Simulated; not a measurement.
## GaN (F-43m): ε0 across the axis, mean against strain, fitted and tested on a withheld row

System: GaN (F-43m), 1 N and 1 Ga in the cell. From the study “GaN (F-43m): modes against uniaxial strain along [001]”.

Method: DFT LDA, scalar-relativistic, plane waves, PAW; PAW set soft_1. Settings shared by all rows: cutoff 420 eV. The PAW files were made for PBE; the program adapts parts of them to the functional of the run, but their partial waves stay those of PBE, an approximation that was not tested in this session. Only the zone centre was solved, so an instability at another wavevector cannot show here.

Stress is positive in compression; energies are extrapolated to zero smearing, and E0 is that at rest; the edges not held and the atoms are relaxed in each cell.

The table, with one value held back:

| strain (%) | ε0 across the axis, mean |
| --- | --- |
| -4 | 10.044 |
| -3 | 10.038 |
| -2 | ? |
| -1 | 10.060 |
| 0 | 10.088 |
| 1 | 10.127 |
| 2 | 10.175 |
| 3 | 10.236 |
| 4 | 10.308 |

Q: Choose a law, fit it, and give the withheld ε0 across the axis, mean (strain = -2 %).

**Law.** No simple law fixes how ε0 follows the strain; it is smooth while the state stays the same, so a cubic is fitted. In symbols, ε0 = c0 + c1 x + c2 x² + c3 x³, x in %.

**Fit.** Least squares on 8 rows gives c0 = 10.0877, c1 = 0.03298, c2 = 0.005503 and c3 = 9.4226e-7.

| strain (%) | computed | fit | computed − fit |
| --- | --- | --- | --- |
| -4 | 10.044 | 10.0438 | 0.0002 |
| -3 | 10.038 | 10.0383 | -0.0003 |
| -1 | 10.060 | 10.0602 | -0.0002 |
| 0 | 10.088 | 10.0877 | 0.0003 |
| 1 | 10.127 | 10.1262 | 0.0008 |
| 2 | 10.175 | 10.1757 | -0.0007 |
| 3 | 10.236 | 10.2362 | -0.0002 |
| 4 | 10.308 | 10.3077 | 0.0003 |

At zero strain ε0 changes by 0.327 % for each percent of strain.

**Prediction.** At strain = -2 % the law predicts 10.0437. The computed value is 10.043, within one unit of its last digit of the prediction. The row lies between fitted rows, so this is an interpolation. The miss is of the size of the rounding of the printed values.

Measured cost of this study's runs, whether or not they are used above (LDA, GaN, 2 atoms, cutoff 420 eV), all on 4 threads of Arm Neoverse V1, shared host:

| run | k-mesh | runs | wall time |
| --- | --- | --- | --- |
| cell relaxation | 10×10×10 | 1 | 4.2 s |
| cell relaxation | 12×12×12 | 9 | 1.7 to 8.7 s each |
| DFPT phonons | 12×12×12 | 9 | 22 to 76 s each |

[Hosts, paths, dates, database ids (printed as entryN), source tags and the programs' standing remarks are cut or masked in the printed files.]
